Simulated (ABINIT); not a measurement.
Two runs on Na2H6Pt (Fm-3m).

It takes space group Fm-3m (No. 225, cubic). Conventional cell: a = 7.259 Å, b = 7.259 Å, c = 7.259 Å, α = 90.00°, β = 90.00°, γ = 90.00°. Nearest to Na lie 12 H at 2.57 Å. Nearest to H lie 1 Pt at 1.64 Å and 4 H at 2.32 Å and 4 Na at 2.57 Å. Nearest to Pt lie 6 H at 1.64 Å. Farther neighbours are not listed.

```xyz
9
Lattice="0.0000 3.6293 3.6293 3.6293 0.0000 3.6293 3.6293 3.6293 0.0000" Properties=species:S:1:pos:R:3 pbc="T T T"
Na    5.4440    5.4440    5.4440
Na    1.8147    1.8147    1.8147
H     3.6293    3.6293    5.6216
H     3.6293    1.6371    3.6293
H     1.6371    3.6293    3.6293
H     3.6293    3.6293    1.6371
H     3.6293    5.6216    3.6293
H     5.6216    3.6293    3.6293
Pt    0.0000    0.0000    0.0000
```

The cell and positions are those that the Materials Project relaxed with its own functionals (PBE, PBE+U or r2SCAN), kept fixed. Spin-orbit coupling is left out unless a run names it.

The first (ABINIT, G0W0 on PBEsol, norm-conserving files, 2×2×2 mesh, 93 bands, screening to 122.5 eV, Godby-Needs plasmon pole) moved the gap on the mesh from 3.48 eV to 5.66 eV.

Question: What gap does the second give (ABINIT, one-shot SEX on PBEsol, norm-conserving files, 2×2×2 mesh, 93 bands, screening to 122.5 eV, static)?

5.62 eV, that is −0.04 eV from the first. Screened exchange alone lacks the Coulomb hole, so its gap is no guide.

The 2×2×2 mesh is coarse for this cell, which bears on the long-range parts of exchange and screening.

The runs have no spin polarisation. For a closed low-spin shell that is the natural state; where a d or f shell is open it is a constraint, and the gap is then not the crystal's own.

Measured cost of this study's runs, whether or not they are used above (ABINIT, PBEsol, Na2H6Pt, 9 atoms, k-mesh 2×2×2, cutoff 38 Ha), all on 1 thread of Arm Neoverse V1, shared host:

| run | bands | screening cutoff | frequencies | wall time |
| --- | --- | --- | --- | --- |
| states at fixed density | 101 | – | – | 71 s |
| screening | 93 | 4.5 Ha | plasmon pole | 37 s |
| G0W0 self-energy | 93 | 4.5 Ha | plasmon pole | 26 s |
| one-shot SEX self-energy | 93 | 4.5 Ha | – | 7.1 s |

Each time is that of one step. Some steps read the files of earlier runs, which need not all be listed here.

[Paths, hosts, dates, memory and timing lines, banners, echoed tables and standing remarks are left out of the program output.]

[Logs are printed without paths, hosts, clocks, repeated set-up lines and the standing remarks that a program may print on its own settings, such as how far it seeks lower states.]

[Runs of the session that timed out or met a known fault of the program may be left out.]

[Hosts, paths, dates, database ids (printed as entryN), source tags and the programs' standing remarks are cut or masked in the printed files.]

[G0W0 gaps are taken among the corrected bands and points alone; a level outside them can change the order at an edge.]

[Where the unnamed code stands beside ABINIT at settings called matched, ABINIT's density can come from a denser mesh and the files from another edition; pairs whose starting gaps differed by over 0.03 eV were left out, so agreement reads better than it is.]
